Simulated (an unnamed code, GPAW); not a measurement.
# TiSeS (model structure): what the settings do to the optical spectrum

How far do the settings move the optical read-outs of TiSeS (model structure)? The cell was made here by substitution or stacking, whether or not such a phase is known. The cell is first relaxed with the unnamed code.

Program: GPAW 26.7.0. Level of theory: DFT, PBE, plane-wave PAW (GPAW data sets), scalar-relativistic, RPA, optical limit. Results are calculated unless marked as measured.

## Step 1: Starting point

The cell holds 3 atoms: 1 Se, 1 Ti and 1 S. Its edges and angles: a = 3.536 Å, b = 3.536 Å, c = 29.703 Å, α = 90.0°, β = 90.0°, γ = 120.0°. The S of the upper face replaced by Se in a single layer of TiS2. Vacuum lies along c. The height across the vacuum is the one that the program set for its solve, not the one typed.

## Step 2: Relaxation

Spectra hang on bond lengths, so the cell is first brought to its minimum.

This step: DFT, PBE, plane-wave PAW, default files, scalar-relativistic, relaxation (unnamed code).

File input.yaml:

```yaml
crystal:
  lattice:
    - [3.5364918917, 2.9e-09, 0.0]
    - [-1.7682459484, 3.0626918171, 0.0]
    - [0.0, 0.0, 18.8475]
  atoms:
    - { symbol: Se, position: [0.6666666667, 0.3333333333, 0.57829673] }
    - { symbol: Ti, position: [0.0, 0.0, 0.5] }
    - { symbol: S, position: [0.3333333333, 0.6666666667, 0.42170327] }
  periodic: [true, true, false]
kpoints:
  mp_grid: { grid: [7, 7, 1] }
scf:
  occupations: { method: fermi_dirac, width: 0.05 }
hamiltonian:
  xc: pbe
output:
  forces: true
  stress: true
relax:
  f_tol: 0.02
  max_steps: 50
  cell: {}
```

On the command line:

```
$ dft run input.yaml --threads 1 --pin off --max-ram 4096MiB --backend cpu --events-out ev --progress --plain --runs-dir out
```

Numbers of over 12 decimals in the logs are rounded to 6 here.

Output:

```text
[...]
F+E_penalty+E_count = -8874.46534198 eV   max|allowed force component| = 6.943e-4 eV/Å   (the final SCF, on the basis selected at the relaxed cell)
  cell:  # Å, volume = 309.4386 Å³
    - [3.468353, 2.865939497703971e-9, 0]
    - [-1.734177, 3.003682, 0]
    - [0, 0, 29.702790]
  atoms:
    - { symbol: Se, position: [0.666667, 0.333333, 0.368971] }
    - { symbol: Ti, position: [1.0075252145998625e-18, 0, 0.314027] }
    - { symbol: S, position: [0.333333, 0.666667, 0.268807] }
[key lines of the parts left out:]
SCF converged after 7 iterations
Free energy (F): -8874.465342 eV
Fermi energy:    -5.441768 eV
P = ½ c Tr σ = 0.0081 N/m
```

The job ended after 25 s (1 thread of Arm Neoverse V2, shared host; peak memory 0.45 GiB).

With the open boundary the program solves in a cell lengthened to 29.7 Å along the normal; volumes below are of that cell.

Relaxation path:

```csv
step,energy less that of the first step (eV),largest force component (eV/Å),volume (Å³)
1,0.0000,1.7644,321.72
2,-0.1540,0.1735,313.14
3,-0.1574,0.0952,309.45
4,-0.1578,0.0263,309.32
5,-0.1578,0.0007,309.44
6*,-0.1577,0.0007,309.44
```

Relaxation steps marked * repeat the geometry before them on a plane-wave basis chosen anew for their cell, so energy and pressure can jump there.

The run keeps the 6 symmetry operations that it works with, so distortions that break them were not tested.

```csv
cell as run,before,after,change
a (Å),3.536,3.468,-1.9 %
b (Å),3.536,3.468,-1.9 %
```

The atoms that moved most (Å, along periodic axes as changes of fractional coordinates times the final cell, across vacuum about the mean position):

```csv
atom,dx,dy,dz,length
Ti2,0.000,0.000,-0.096,0.096
Se1,0.000,0.000,0.060,0.060
S3,0.000,0.000,0.036,0.036
```

The relaxed structure:

```
Se Ti S
1.0
     3.46835    0.00000    0.00000
    -1.73418    3.00368    0.00000
     0.00000    0.00000   29.70279
Se Ti S
1 1 1
Direct
  0.66667 0.33333 0.36897
  0.00000 0.00000 0.31403
  0.33333 0.66667 0.26881
```

The relaxation ends with a largest force component of 6.9e-4 eV/Å.

## Step 3: Ground state

First the ground state: is it a metal or has it a gap?

This step: DFT, PBE, plane-wave PAW (GPAW data sets), scalar-relativistic, ground state (GPAW 26.7.0).

The cell differs from the one that the last finished run ended in (c 29.703 → 18.848 Å).

File gs.py:

```python
from ase import Atoms
from ase.dft.bandgap import bandgap
from gpaw import GPAW, PW, FermiDirac

atoms = Atoms(['Se', 'Ti', 'S'],
              cell=[[3.468353237702, 0.000000002864, 0.000000000000],
                    [-1.734176621332, 3.003682011716, 0.000000000000],
                    [0.000000000000, 0.000000000000, 18.847500000000]],
              scaled_positions=[[0.666666666667, 0.333333333333, 0.578927003600],
                                [0.000000000000, 0.000000000000, 0.492337382900],
                                [0.333333333333, 0.666666666667, 0.421072996400]],
              pbc=[True, True, False])
atoms.calc = GPAW(mode=PW(400), xc='PBE', kpts={'size': (7, 7, 1), 'gamma': True},
                  occupations=FermiDirac(0.05), maxiter=150, txt='gs.txt')
print('energy (eV)', atoms.get_potential_energy())
print('Fermi level (eV)', atoms.calc.get_fermi_level())
print('valence electrons', atoms.calc.get_number_of_electrons())
print('gap (eV)', bandgap(atoms.calc, output=None)[0])
print('direct gap (eV)', bandgap(atoms.calc, direct=True, output=None)[0])
atoms.calc.write('gs.gpw')
```

On the command line:

```
$ OMP_NUM_THREADS=1 python gs.py
```

Output:

```text
__  _  _
 | _ |_)|_||  |
 |__||  | ||/\| - 26.7.0

Versions:
  Python: 3.12.14
  ASE:    3.29.0
  Numpy:  2.5.5
  Scipy:  1.18.1
  Libxc:  7.0.0

Input parameters:
  mode=PW(ecut=400.0),
  kpts=MonkhorstPack(size=(7, 7, 1), gamma=True),
  maxiter=150,
  occupations=Occupations(name='fermi-dirac', width=0.05, fixmagmom=False),
  xc=XC(name='PBE')

Diagonalizing LCAO Hamiltonian
Converting LCAO to pw mode

            Se
[...]
|          0 |       -59.520 |     2.000 |
|        ... |               |           |
|          2 |       -35.730 |     2.000 |
|          3 |       -35.730 |     2.000 |
[...]
|         17 |         2.926 |     0.000 |
|         18 |         3.365 |     0.000 |

No gap
No difference between direct/indirect transitions
vacuum-level: 3.627  # V

--- standard output ---
energy (eV) -17.821206
Fermi level (eV) -1.814382
valence electrons 24.0
gap (eV) 0.0
direct gap (eV) 0.0
[key lines of the parts left out:]
Converged in 14 steps
Free energy:     -17.825403
dipole moment: (-4.999767, -9.911699, 0.006293)  # |e|*Ang
```

This step gave:

* energy: -17.82 eV
* Fermi energy: -1.814 eV
* electrons: 24

There are states at the Fermi level within the smearing, so the occupations stay smeared and the carriers get a Drude term.

## Step 4: Bands for the response

At the fixed density, many empty bands are solved on the mesh of the response, since the spectrum sums over them.

This step: DFT, PBE, plane-wave PAW (GPAW data sets), scalar-relativistic, bands at fixed density (GPAW 26.7.0).

File nscf.py:

```python
from ase.dft.bandgap import bandgap
from gpaw import GPAW, FermiDirac

calc = GPAW('gs.gpw').fixed_density(kpts={'size': (30, 30, 1), 'gamma': True}, nbands=53, convergence={'bands': 47},
                                    occupations=FermiDirac(0.05), txt='nscf.txt')
print('gap (eV)', bandgap(calc, output=None)[0])
print('direct gap (eV)', bandgap(calc, direct=True, output=None)[0])
print('top band over the Fermi level (eV)', min(calc.get_eigenvalues(kpt=k)[46] for k in range(len(calc.get_ibz_k_points()))) - calc.get_fermi_level())
calc.write('full.gpw', mode='all')
```

On the command line:

```
$ OMP_NUM_THREADS=1 python nscf.py
```

Output:

```text
Diagonalizing LCAO Hamiltonian
Converting LCAO to pw mode
convergence criteria:
- Maximum integral of absolute [eigenst]ate change: 4e-08 eV^2 / valence electron
maximum number of iterations: 150

SCF iterations
|iter     |      energy | eigst |  dens |
|iter:   1||             | +3.36 |       |
|iter:   2||             | +2.00 |       |
|iter:   3||             | +1.10 |       |
[...]
|iter:  16||             | -7.02 |       |
|iter:  17||             | -7.39 |       |
|iter:  18||             | -7.70c|       |
SCF steps: 18
  __  _  _
 | _ |_)|_||  |
 |__||  | ||/\| - 26.7.0

Versions:
  Python: 3.12.14
  ASE:    3.29.0
  Numpy:  2.5.5
  Scipy:  1.18.1
  Libxc:  7.0.0

Input parameters:
  mode=PW(ecut=400.0),
  convergence={'bands': 47},
  gpts=array([16, 16, 90]),
  kpts=MonkhorstPack(size=(30, 30, 1), gamma=True),
  maxiter=150,
  nbands=53,
  occupations=Occupations(name='fermi-dirac', width=0.05, fixmagmom=False),
  parallel={},
  xc=XC(name='PBE')

--- standard output ---
gap (eV) 0.0
direct gap (eV) 0.0
top band over the Fermi level (eV) 17.164244
```

## Step 5: Dielectric function, RPA

Local fields let the induced charge screen the field inside the cell, which as a rule lowers ε, most along directions where the density is uneven.

This step: DFT, PBE, plane-wave PAW (GPAW data sets), scalar-relativistic, RPA, optical limit (GPAW 26.7.0).

File df.py:

```python
from gpaw.response.df import DielectricFunction

df = DielectricFunction('full.gpw', frequencies={'type': 'nonlinear', 'domega0': 0.03, 'omega2': 8},
                        ecut=30,
                        eta=0.2,
                        nbands=47,
                        truncation='2D',
                        rate=0.03,
                        txt='df.txt')
for direction in ['x', 'z']:
    df.get_polarizability(xc='RPA', direction=direction, filename=f'df_{direction}.csv')
```

On the command line:

```
$ OMP_NUM_THREADS=1 python df.py
```

Output:

```text
Using integrator: PointIntegrator
NonLinearFrequencyDescriptor(from 0.000 to 79.533 eV, 519 points)
Nonperiodic BCs:  [False False  True]
Using integrator: PointIntegrator
NonLinearFrequencyDescriptor(from 0.000 to 79.533 eV, 519 points)
Nonperiodic BCs:  [False False  True]
Using integrator: PointIntegrator

Calculating chi0 body with:
    Ground state adapter containing:
    Number of spins: 1
    Number of kpoints: 900
    Number of irreducible kpoints: 91
    Number of completely occupied states: 10
    Number of partially occupied states: 14

[...]
Integral kind: spectral function wings

Calculating drude chi0 with:
    Number of frequency points:519
    Plasma frequency decay rate: 0.03 eV

    Ground state adapter containing:
    Number of spins: 1
    Number of kpoints: 900
    Number of irreducible kpoints: 91
    Number of completely occupied states: 10
    Number of partially occupied states: 14

Symmetries of q_c:
    Direct symmetries (Uq -> q): 6
    Indirect symmetries (TUq -> q): 6
In total 12 allowed symmetries.

91 groups of equivalent kpoints. 89.888889% reduction.

Integral kind: intraband
Plasma frequency:
[[1.2-0.j 0. -0.j 0. -0.j]
 [0. -0.j 1.2-0.j 0. +0.j]
 [0. -0.j 0. +0.j 0. -0.j]]
```

Numbers from this step:

* strongest absorbance peak: 4.436 eV
* peak absorbance: 10.90 %

Table of absorbance of the free sheet, E ∥ x by photon energy; read off at these points:

```csv
photon energy (eV),"absorbance of the free sheet, E ∥ x (%)"
0.50,1.53
1.00,5.36
1.31,9.33
1.50,7.67
2.00,4.40
2.50,5.19
3.00,5.80
3.50,7.83
4.00,10.8
4.42,10.9
4.50,10.9
5.00,9.37
5.50,8.23
6.00,5.99
6.50,4.57
7.00,4.07
7.50,5.84
8.00,6.03
8.50,6.94
9.00,8.71
9.50,8.66
10.00,9.38
10.17,9.78
10.50,9.20
11.00,7.73
11.50,6.82
12.00,6.56
12.50,7.03
13.00,6.26
13.50,6.24
14.00,6.65
14.50,5.91
```

The most distinct maxima of the absorbance of the free sheet, E ∥ x lie at 1.31, 4.42 and 10.17 eV, the highest at 4.42 eV.

## Step 6: Fewer bands

The geometry of step 5 again, with the band count changed.

How many empty bands does the window need?

Edit df.py of step 5 so:

```diff
@@ -5,3 +5,3 @@
                         eta=0.2,
-                        nbands=47,
+                        nbands=23,
                         truncation='2D',
@@ -9,3 +9,3 @@
                         txt='df.txt')
-for direction in ['x', 'z']:
+for direction in ['x']:
     df.get_polarizability(xc='RPA', direction=direction, filename=f'df_{direction}.csv')
```

On the command line:

```
$ OMP_NUM_THREADS=1 python df.py
```

Output:

```text
Using integrator: PointIntegrator
NonLinearFrequencyDescriptor(from 0.000 to 67.765 eV, 502 points)
Nonperiodic BCs:  [False False  True]
Using integrator: PointIntegrator
NonLinearFrequencyDescriptor(from 0.000 to 67.765 eV, 502 points)
Nonperiodic BCs:  [False False  True]
Using integrator: PointIntegrator

Calculating chi0 body with:
    Ground state adapter containing:
    Number of spins: 1
    Number of kpoints: 900
    Number of irreducible kpoints: 91
    Number of completely occupied states: 10
    Number of partially occupied states: 14

[...]
Integral kind: spectral function wings

Calculating drude chi0 with:
    Number of frequency points:502
    Plasma frequency decay rate: 0.03 eV

    Ground state adapter containing:
    Number of spins: 1
    Number of kpoints: 900
    Number of irreducible kpoints: 91
    Number of completely occupied states: 10
    Number of partially occupied states: 14

Symmetries of q_c:
    Direct symmetries (Uq -> q): 6
    Indirect symmetries (TUq -> q): 6
In total 12 allowed symmetries.

91 groups of equivalent kpoints. 89.888889% reduction.

Integral kind: intraband
Plasma frequency:
[[1.2-0.j 0. -0.j 0. -0.j]
 [0. -0.j 1.2-0.j 0. +0.j]
 [0. -0.j 0. +0.j 0. -0.j]]
```

Numbers from this step:

```
strongest absorbance peak : 4.469 eV
peak absorbance           : 11.07 %
```

The runs together. Table of absorbance of the free sheet by photon energy; read off at these points:

```csv
photon energy (eV),base run (%),fewer bands (%)
0.50,1.53,1.53
1.00,5.36,5.37
1.31,9.33,9.36
1.50,7.67,7.72
2.00,4.40,4.45
2.50,5.19,5.22
3.00,5.80,5.83
3.50,7.83,7.89
4.00,10.8,10.9
4.42,10.9,11.1
4.50,10.9,11.1
5.00,9.37,9.61
5.50,8.23,8.31
6.00,5.99,-
6.50,4.57,-
7.00,4.07,-
7.50,5.84,-
8.00,6.03,-
8.50,6.94,-
9.00,8.71,-
9.50,8.66,-
10.00,9.38,-
10.17,9.78,-
10.50,9.20,-
11.00,7.73,-
11.50,6.82,-
12.00,6.56,-
12.50,7.03,-
13.00,6.26,-
13.50,6.24,-
14.00,6.65,-
14.50,5.91,-
```

The strongest peak goes from 4.44 to 4.47 eV.

## Step 7: Broadening, 0.02 eV

The broadening is typed; it stands in for lifetimes and for the finite mesh, and it sets peak heights.

Edit df.py of step 6 so:

```diff
@@ -4,4 +4,4 @@
                         ecut=30,
-                        eta=0.2,
-                        nbands=23,
+                        eta=0.02,
+                        nbands=47,
                         truncation='2D',
```

On the command line:

```
$ OMP_NUM_THREADS=1 python df.py
```

Output:

```text
Using integrator: PointIntegrator
NonLinearFrequencyDescriptor(from 0.000 to 79.533 eV, 519 points)
Nonperiodic BCs:  [False False  True]
Using integrator: PointIntegrator
NonLinearFrequencyDescriptor(from 0.000 to 79.533 eV, 519 points)
Nonperiodic BCs:  [False False  True]
Using integrator: PointIntegrator

Calculating chi0 body with:
    Ground state adapter containing:
    Number of spins: 1
    Number of kpoints: 900
    Number of irreducible kpoints: 91
    Number of completely occupied states: 10
    Number of partially occupied states: 14

[...]
Integral kind: spectral function wings

Calculating drude chi0 with:
    Number of frequency points:519
    Plasma frequency decay rate: 0.03 eV

    Ground state adapter containing:
    Number of spins: 1
    Number of kpoints: 900
    Number of irreducible kpoints: 91
    Number of completely occupied states: 10
    Number of partially occupied states: 14

Symmetries of q_c:
    Direct symmetries (Uq -> q): 6
    Indirect symmetries (TUq -> q): 6
In total 12 allowed symmetries.

91 groups of equivalent kpoints. 89.888889% reduction.

Integral kind: intraband
Plasma frequency:
[[1.2-0.j 0. -0.j 0. -0.j]
 [0. -0.j 1.2-0.j 0. +0.j]
 [0. -0.j 0. +0.j 0. -0.j]]
```

The sum runs over mesh points 0.07 Å⁻¹ apart with no interpolation, so peaks are partly noise of the mesh, and the Drude plasma energy, a sum over the Fermi surface, isn't converged.

The absorbance of the free sheet has structure finer than the step of the table below, so its rows give means over 0.5 eV, whole bins alone (the curve runs from 0.305 to 15.0 eV). Peaks (eV: height): base run 1.31: 9.35, 4.42: 10.9, 10.17: 9.79; broadening, 0.02 eV 1.35: 18.8, 3.89: 15.0, 4.33: 13.0, 5.51: 11.6, 9.35: 10.1, 10.17: 12.5, 10.45: 11.3.

The runs together. Table of absorbance of the free sheet by photon energy; means over each step:

```csv
photon energy (eV),base run (%),"broadening, 0.02 eV (%)"
1.0,5.66,6.73
1.5,7.69,9.51
2.0,4.58,3.14
2.5,5.11,5.03
3.0,5.91,5.42
3.5,7.95,7.87
4.0,10.6,12.1
4.5,10.8,11.8
5.0,9.35,9.47
5.5,7.93,8.16
6.0,6.04,5.61
6.5,4.55,3.76
7.0,4.17,3.22
7.5,5.76,6.07
8.0,6.16,5.76
8.5,7.07,7.00
9.0,8.66,9.23
9.5,8.70,8.75
10.0,9.30,9.97
10.5,9.16,9.50
11.0,7.79,7.68
11.5,6.83,6.62
12.0,6.59,6.25
12.5,6.88,7.28
13.0,6.28,6.04
13.5,6.23,6.07
14.0,6.55,6.92
14.5,5.98,5.90
```

## Step 8: Carrier damping, 0.01 eV

The Drude term's damping is changed.

Edit df.py of step 7 so:

```diff
@@ -4,6 +4,6 @@
                         ecut=30,
-                        eta=0.02,
+                        eta=0.2,
                         nbands=47,
                         truncation='2D',
-                        rate=0.03,
+                        rate=0.01,
                         txt='df.txt')
```

On the command line:

```
$ OMP_NUM_THREADS=1 python df.py
```

Output:

```text
Using integrator: PointIntegrator
NonLinearFrequencyDescriptor(from 0.000 to 79.533 eV, 519 points)
Nonperiodic BCs:  [False False  True]
Using integrator: PointIntegrator
NonLinearFrequencyDescriptor(from 0.000 to 79.533 eV, 519 points)
Nonperiodic BCs:  [False False  True]
Using integrator: PointIntegrator

Calculating chi0 body with:
    Ground state adapter containing:
    Number of spins: 1
    Number of kpoints: 900
    Number of irreducible kpoints: 91
    Number of completely occupied states: 10
    Number of partially occupied states: 14

[...]
Integral kind: spectral function wings

Calculating drude chi0 with:
    Number of frequency points:519
    Plasma frequency decay rate: 0.01 eV

    Ground state adapter containing:
    Number of spins: 1
    Number of kpoints: 900
    Number of irreducible kpoints: 91
    Number of completely occupied states: 10
    Number of partially occupied states: 14

Symmetries of q_c:
    Direct symmetries (Uq -> q): 6
    Indirect symmetries (TUq -> q): 6
In total 12 allowed symmetries.

91 groups of equivalent kpoints. 89.888889% reduction.

Integral kind: intraband
Plasma frequency:
[[1.2-0.j 0. -0.j 0. -0.j]
 [0. -0.j 1.2-0.j 0. +0.j]
 [0. -0.j 0. +0.j 0. -0.j]]
```

This step gave:

| Item | Value |
| --- | --- |
| strongest absorbance peak | 4.436 eV |
| peak absorbance | 10.90 % |

The runs together. The absorbance of the free sheet by photon energy; read off at these points:

```csv
photon energy (eV),base run (%),"carrier damping, 0.01 eV (%)"
0.50,1.53,1.31
1.00,5.36,5.32
1.31,9.33,9.31
1.50,7.67,7.65
2.00,4.40,4.39
2.50,5.19,5.18
3.00,5.80,5.79
3.50,7.83,7.83
4.00,10.8,10.8
4.42,10.9,10.9
4.50,10.9,10.9
5.00,9.37,9.37
5.50,8.23,8.22
6.00,5.99,5.99
6.50,4.57,4.57
7.00,4.07,4.07
7.50,5.84,5.83
8.00,6.03,6.03
8.50,6.94,6.94
9.00,8.71,8.71
9.50,8.66,8.66
10.00,9.38,9.38
10.17,9.78,9.78
10.50,9.20,9.20
11.00,7.73,7.73
11.50,6.82,6.82
12.00,6.56,6.56
12.50,7.03,7.03
13.00,6.26,6.26
13.50,6.24,6.24
14.00,6.65,6.65
14.50,5.91,5.91
```

The strongest peak stays at 4.44 eV.

[end of part 1 of 2]

[Machine, clock and banner lines and Python warnings are left out of the logs.]

[Logs are printed without paths, hosts, clocks, repeated set-up lines and the standing remarks that a program may print on its own settings, such as how far it seeks lower states.]

[Hosts, paths, dates, database ids (printed as entryN), source tags and the programs' standing remarks are cut or masked in the printed files.]
